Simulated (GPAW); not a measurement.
**Optical response of CaRu2N2**

Aim: the dielectric function of CaRu2N2, and the optical constants that follow from it.

Method: DFT, revPBE, plane-wave PAW (GPAW data sets), scalar-relativistic, RPA, optical limit, in GPAW 26.7.0.

## 1. The structure

It takes space group C2/m (No. 12, monoclinic). Conventional cell: a = 5.549 Å, b = 3.220 Å, c = 7.103 Å, α = 90.00°, β = 90.97°, γ = 90.00°. Ru has 3 N at 2.00 Å nearest. Nearest to Ca lie 6 N at 2.48 to 2.49 Å. Nearest to N lie 3 Ru at 2.00 Å and 3 Ca at 2.48 to 2.49 Å. Farther neighbours and most contacts between anions are not listed.

## 2. Ground state

The self-consistent density comes first; it also tells whether there is a gap, which decides the occupations and the need for a Drude term.

This step: DFT, revPBE, plane-wave PAW (GPAW data sets), scalar-relativistic, ground state (GPAW 26.7.0).

Contents of gs.py:

```python
from ase import Atoms
from ase.dft.bandgap import bandgap
from gpaw import GPAW, PW, FermiDirac

atoms = Atoms(['Ru', 'Ru', 'Ca', 'N', 'N'],
              cell=[[2.774664013100, -1.609945883300, 0.000000000000],
                    [2.774664013100, 1.609945883300, 0.000000000000],
                    [-0.120273202900, 0.000000000000, 7.102089015500]],
              scaled_positions=[[0.677061500000, 0.677061500000, 0.837905000000],
                                [0.322938500000, 0.322938500000, 0.162095000000],
                                [0.000000000000, 0.000000000000, 0.500000000000],
                                [0.659994500000, 0.659994500000, 0.266859000000],
                                [0.340005500000, 0.340005500000, 0.733141000000]],
              pbc=[True, True, True])
atoms.calc = GPAW(mode=PW(450), xc='revPBE', kpts={'size': (8, 8, 3), 'gamma': True},
                  occupations=FermiDirac(0.05), maxiter=150, txt='gs.txt')
print('energy (eV)', atoms.get_potential_energy())
print('Fermi level (eV)', atoms.calc.get_fermi_level())
print('valence electrons', atoms.calc.get_number_of_electrons())
print('gap (eV)', bandgap(atoms.calc, output=None)[0])
print('direct gap (eV)', bandgap(atoms.calc, direct=True, output=None)[0])
atoms.calc.write('gs.gpw')
```

The run is started by

```
$ OMP_NUM_THREADS=1 python gs.py
```

Numbers of over 12 decimals in the logs are rounded to 6 here.

The program printed:

```text
__  _  _
 | _ |_)|_||  |
 |__||  | ||/\| - 26.7.0

Versions:
  Python: 3.12.14
  ASE:    3.29.0
  Numpy:  2.5.5
  Scipy:  1.18.1
  Libxc:  7.0.0

Input parameters:
  mode=PW(ecut=450.000000),
  kpts=MonkhorstPack(size=(8, 8, 3), gamma=True),
  maxiter=150,
  occupations=Occupations(name='fermi-dirac', width=0.05, fixmagmom=False),
  xc=XC(name='revPBE')

Diagonalizing LCAO Hamiltonian
Converting LCAO to pw mode

            N   Ru

       Ca

           Ru   N

Atoms  # Å, Bohr magnetons
|   | symbol |         x |         y |        z |    initial magnetic moments |
| 0 |     Ru |  3.656459 |  0.000000 | 5.950876 | ( 0.0000,  0.0000,  0.0000) |
| 1 |     Ru |  1.772596 |  0.000000 | 1.151213 | ( 0.0000,  0.0000,  0.0000) |
| 2 |     Ca | -0.060137 |  0.000000 | 3.551045 | ( 0.0000,  0.0000,  0.0000) |
| 3 |      N |  3.630430 | -0.000000 | 1.895256 | ( 0.0000,  0.0000,  0.0000) |
| 4 |      N |  1.798625 |  0.000000 | 5.206833 | ( 0.0000,  0.0000,  0.0000) |

Unit cell  # Å
| periodic |         x |         y |        z |  lengths |    angles |
|      yes |  2.774664 | -1.609946 | 0.000000 | 3.207910 | 90.839164 |
|      yes |  2.774664 |  1.609946 | 0.000000 | 3.207910 | 90.839164 |
|      yes | -0.120273 |  0.000000 | 7.102089 | 7.103107 | 60.247266 |

Number of symmetries: 4
Symmetry operations  # r_c * U_cc + t_c -> r_c
|   | kind |            matrix            |
| 0 |  E   |  1, 0, 0,  0, 1, 0,  0, 0, 1 |
| 1 |  σ   |  0, 1, 0,  1, 0, 0,  0, 0, 1 |
| 2 |  C2  |  0,-1, 0, -1, 0, 0,  0, 0,-1 |
| 3 |  i   | -1, 0, 0,  0,-1, 0,  0, 0,-1 |

BZ-sampling:
  Number of BZ points: 192
  Number of IBZ points: 57

  Monkhorst-Pack size: [8, 8, 3]
  Monkhorst-Pack shift: [0.0625, 0.0625, 0.0]

K-points  # in reciprocal-cell coordinates
|     |                                coordinates |     weight |
|   0 | (  0.00000000,   0.00000000,   0.00000000) | 0.00520833 |
|   1 | (  0.00000000,   0.00000000,   0.33333333) | 0.01041667 |
|   2 | (  0.12500000,  -0.12500000,   0.00000000) | 0.01041667 |
|   3 | (  0.12500000,  -0.12500000,   0.33333333) | 0.02083333 |
|   4 | (  0.12500000,   0.00000000,  -0.33333333) | 0.02083333 |
|   5 | (  0.12500000,   0.00000000,   0.00000000) | 0.02083333 |
|   6 | (  0.12500000,   0.00000000,   0.33333333) | 0.02083333 |
|   7 | (  0.12500000,   0.12500000,  -0.33333333) | 0.01041667 |
|   8 | (  0.12500000,   0.12500000,   0.00000000) | 0.01041667 |
|   9 | (  0.12500000,   0.12500000,   0.33333333) | 0.01041667 |
| ... |                                            |            |
|  56 | (  0.50000000,   0.50000000,   0.33333333) | 0.01041667 |

Plane wave coefficients: 1403
Cutoff: 450.000000 eV

Spin-components: 1 (collinear spins)
Bands:           36
Projectors:      27
Spin-degeneracy: 2
Datatype:        complex128

Parallelization:
  kpt:    1
  domain: 1
  band:   1

Density:
  Valence electrons: 52.0
  Components: 1
  Grid points: [16 16 35]
  Charge: 0.0  # |e|

Potential:
  Grid points: [16 16 35]

species:
  Ru:
    name:    Ruthenium
    id:
    Z:       44.0
    valence: 16
    core:    28
    charge:  0.0  # [|e|]
    compensation charges:
      type: gauss
      rc: 0.39  # [Å]
      lmax: 2
    cutoffs:
      filter: 2.16  # [Å]
      core: 1.30  # [Å]
    projectors
    | kind |    occ | energy [eV] | rcut [Å] |
    |   4s |  2.000 |     -76.253 |    1.281 |
    |   5s |  1.000 |      -4.137 |    1.281 |
    |   4p |  6.000 |     -46.367 |    1.286 |
    |   5p |  0.000 |      -0.879 |    1.286 |
    |   4d |  7.000 |      -5.145 |    1.254 |
    |    d |        |      22.067 |    1.254 |

    Using partial waves for Ru as LCAO basis

  Ca:
    name:    Calcium
    id:
    Z:       20.0
    valence: 10
    core:    10
    charge:  0.0  # [|e|]
    compensation charges:
      type: gauss
      rc: 0.37  # [Å]
      lmax: 2
    cutoffs:
      filter: 2.10  # [Å]
      core: 1.17  # [Å]
    projectors
    | kind |    occ | energy [eV] | rcut [Å] |
    |   3s |  2.000 |     -47.158 |    1.175 |
    |   4s |  2.000 |      -3.737 |    1.175 |
    |   3p |  6.000 |     -28.037 |    1.154 |
    |    p |        |      -0.826 |    1.154 |
    |    d |        |       0.000 |    0.937 |

    Using partial waves for Ca as LCAO basis

  N:
    name:    Nitrogen
    id:
    Z:       7.0
    valence: 5
    core:    2
    charge:  0.0  # [|e|]
    compensation charges:
      type: gauss
      rc: 0.18  # [Å]
      lmax: 2
    cutoffs:
      filter: 1.11  # [Å]
      core: 0.96  # [Å]
    projectors
    | kind |    occ | energy [eV] | rcut [Å] |
    |   2s |  2.000 |     -18.619 |    0.603 |
    |   2p |  3.000 |      -7.035 |    0.529 |
    |    s |        |       8.592 |    0.603 |
    |    p |        |      20.177 |    0.529 |
    |    d |        |       0.000 |    0.577 |

    Using partial waves for N as LCAO basis

Reference energy: -267982.162172  # eV

eigensolver:
  PPCG
  Converge bands: occupied
  niter=2

density mixing:
  MSR1-Mixer
  Pratt-step length: 0.05
  Maximum mixing coefficient: 0.75
  Old densities: 10
  SVD Regularization: 0.005
  Good broyden scale: 1.0
  Trust region scale: 1.0
  Backstep threshold: 4.0
  History deletion threshold: 6.0
  Fourier metric: weight=20.0, sigma=0.015

occupation numbers:
  Fermi-Dirac:
    width: 0.0500  # eV

poisson solver:
  ecut: 3600.000000  # eV

xc functional:
  name: revPBE with 2 nearest neighbor stencil

convergence criteria:
- Maximum [total energy] change in last 3 cyles: 0.0005 eV / valence electron
- Maximum integral of absolute [dens]ity change: 0.0001 electrons / valence electron
- Maximum integral of absolute [eigenst]ate change: 4e-08 eV^2 / valence electron
maximum number of iterations: 150

SCF iterations
|iter     |      energy | eigst |  dens |
|iter:   1||  -38.968611 | +0.51 |       |
|iter:   2||  -37.615739 | -0.74 | -0.98 |
|iter:   3||  -46.884582 | +0.16 | -1.04 |
|iter:   4||  -34.420517 | -0.34 | -0.87 |
|iter:   5||  -34.351147 | -1.72 | -1.57 |
|iter:   6||  -34.325818 | -2.18 | -1.84 |
|iter:   7||  -34.312152 | -2.88 | -2.11 |
|iter:   8||  -34.310220c| -3.62 | -2.60 |
|iter:   9||  -34.310129c| -5.34 | -3.19 |
|iter:  10||  -34.310142c| -5.79 | -3.69 |
|iter:  11||  -34.310138c| -7.22 | -4.25c|
|iter:  12||  -34.310137c| -7.78c| -4.94c|

Converged in 12 steps
SCF loop duration: 85.277 s (7.106 s/step)
Energy contributions relative to reference atoms: (reference = -267982.162172)

Energy contributions:
  Kinetic:           7.729471
  Coulomb:          -9.245204
  Zero:             -1.455944
  External:          0.000000
  Xc:              -31.330041
  Entropy:          -0.016837
  Spinorbit:         0.000000
  ----------------------------
  Free energy:     -34.318556
  Extrapolated:    -34.310137

dipole moment: (-18.281645, 0.000000, 0.000003)  # |e|*Ang

Fermi level: 10.146
Eigenvalues  # (at kpt = [0.000, 0.000, 0.000])
| band index |      eig [eV] | occ [0-2] |
|          0 |       -62.615 |     2.000 |
|        ... |               |           |
|         17 |         4.285 |     2.000 |
|         18 |         4.302 |     2.000 |
|         19 |         4.731 |     2.000 |
|         20 |         7.659 |     2.000 |
|         21 |         8.015 |     2.000 |
|         22 |         8.243 |     2.000 |
|         23 |         9.461 |     2.000 |
|         24 |         9.549 |     2.000 |
|         25 |        11.541 |     0.000 |
|         26 |        11.714 |     0.000 |
|         27 |        12.919 |     0.000 |
|         28 |        12.964 |     0.000 |
|         29 |        13.071 |     0.000 |
|         30 |        13.243 |     0.000 |
|         31 |        13.346 |     0.000 |
|         32 |        15.106 |     0.000 |
|        ... |               |           |
|         35 |        17.002 |     0.000 |

No gap
No difference between direct/indirect transitions

--- standard output ---
energy (eV) -34.310137
Fermi level (eV) 10.145514
valence electrons 52.0
gap (eV) 0.0
direct gap (eV) 0.0
```

The job ended after 96 s (1 thread of Intel Xeon Platinum 8259CL at 2.50GHz (Skylake/Cascade Lake), shared host; peak memory 0.21 GiB).

Read-outs, printed or worked out from the files:

- energy: -34.31 eV
- Fermi energy: 10.15 eV
- electrons: 52

There are states at the Fermi level within the smearing, so the occupations stay smeared and the carriers get a Drude term.

## 3. Bands for the response

The response needs many more empty bands than the density does.

This step: DFT, revPBE, plane-wave PAW (GPAW data sets), scalar-relativistic, bands at fixed density (GPAW 26.7.0).

Contents of nscf.py:

```python
from ase.dft.bandgap import bandgap
from gpaw import GPAW, FermiDirac

calc = GPAW('gs.gpw').fixed_density(kpts={'size': (12, 12, 6), 'gamma': True}, nbands=55, convergence={'bands': 49},
                                    occupations=FermiDirac(0.05), txt='nscf.txt')
print('gap (eV)', bandgap(calc, output=None)[0])
print('direct gap (eV)', bandgap(calc, direct=True, output=None)[0])
print('top band over the Fermi level (eV)', min(calc.get_eigenvalues(kpt=k)[48] for k in range(len(calc.get_ibz_k_points()))) - calc.get_fermi_level())
calc.write('full.gpw', mode='all')
```

The run is started by

```
$ OMP_NUM_THREADS=1 python nscf.py
```

The program printed:

```text
Diagonalizing LCAO Hamiltonian
Converting LCAO to pw mode
convergence criteria:
- Maximum integral of absolute [eigenst]ate change: 4e-08 eV^2 / valence electron
maximum number of iterations: 150

SCF iterations
|iter     |      energy | eigst |  dens |
|iter:   1||             | +2.63 |       |
|iter:   2||             | +1.53 |       |
|iter:   3||             | +0.12 |       |
|iter:   4||             | -1.20 |       |
|iter:   5||             | -2.29 |       |
|iter:   6||             | -3.42 |       |
|iter:   7||             | -4.50 |       |
|iter:   8||             | -5.62 |       |
|iter:   9||             | -6.72 |       |
|iter:  10||             | -7.53c|       |
SCF steps: 10
  __  _  _
 | _ |_)|_||  |
 |__||  | ||/\| - 26.7.0

Versions:
  Python: 3.12.14
  ASE:    3.29.0
  Numpy:  2.5.5
  Scipy:  1.18.1
  Libxc:  7.0.0

Input parameters:
  mode=PW(ecut=450.000000),
  convergence={'bands': 49},
  gpts=array([16, 16, 35]),
  kpts=MonkhorstPack(size=(12, 12, 6), gamma=True),
  maxiter=150,
  nbands=55,
  occupations=Occupations(name='fermi-dirac', width=0.05, fixmagmom=False),
  parallel={},
  xc=XC(name='revPBE')

--- standard output ---
gap (eV) 0.0
direct gap (eV) 0.0
top band over the Fermi level (eV) 18.820508
```

The job ended after 6.8 min (1 thread; peak memory 0.56 GiB).

(Continued in part 2 of 2.)

[Machine, clock and banner lines and Python warnings are left out of the logs.]

[Logs are printed without paths, hosts, clocks, repeated set-up lines and the standing remarks that a program may print on its own settings, such as how far it seeks lower states.]

[Hosts, paths, dates, database ids (printed as entryN), source tags and the programs' standing remarks are cut or masked in the printed files.]
